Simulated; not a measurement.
# Calculated records

**Sr2Bi3 (Pnna) as a reference phase**

Symmetry: Pnna, No. 52, orthorhombic system. Conventional cell: a = 15.720 Å, b = 6.845 Å, c = 6.649 Å, α = 90.00°, β = 90.00°, γ = 90.00°. Nearest to Sr lie 8 Bi at 3.47 to 3.78 Å. Nearest to Sr lie 8 Bi at 3.44 to 3.61 Å. Nearest to Bi lie 2 Bi at 3.32 Å and 6 Sr at 3.50 to 3.61 Å. Bi has 3 Bi at 3.10 to 3.44 Å and 5 Sr at 3.44 to 3.78 Å nearest. Farther neighbours are not listed.

```
method                                                  : plane-wave PAW DFT, r2SCAN; relaxation of a reference phase for chemical potentials; PAW set soft_1
program                                                 : unnamed code
settings                                                : cutoff 500 eV, 3×6×6 k-mesh, smearing width 0.05 eV, PAW set soft 1
cost                                                    : 1 run, 14 min in all on 4 threads of Arm Neoverse N1, shared host (the runs of this entry)
formation energy from Sr (fcc) and Bi (A7 rhombohedral) : -0.843 eV/atom
volume per atom, start and end                          : 35.87 and 35.77 Å³
cell vectors at the end, lengths                        : 15.720, 6.845, 6.649 Å
```

The cell shrank by 0.3 % in volume. From the first step to the last the energy fell by 0.004 eV, across changes of basis, and the largest move was 0.013 Å (Bi11 and 3 other atoms alike).

[Logs are printed without paths, hosts, clocks, repeated set-up lines and the standing remarks that a program may print on its own settings, such as how far it seeks lower states.]

[Hosts, paths, dates, database ids (printed as entryN), source tags and the programs' standing remarks are cut or masked in the printed files.]
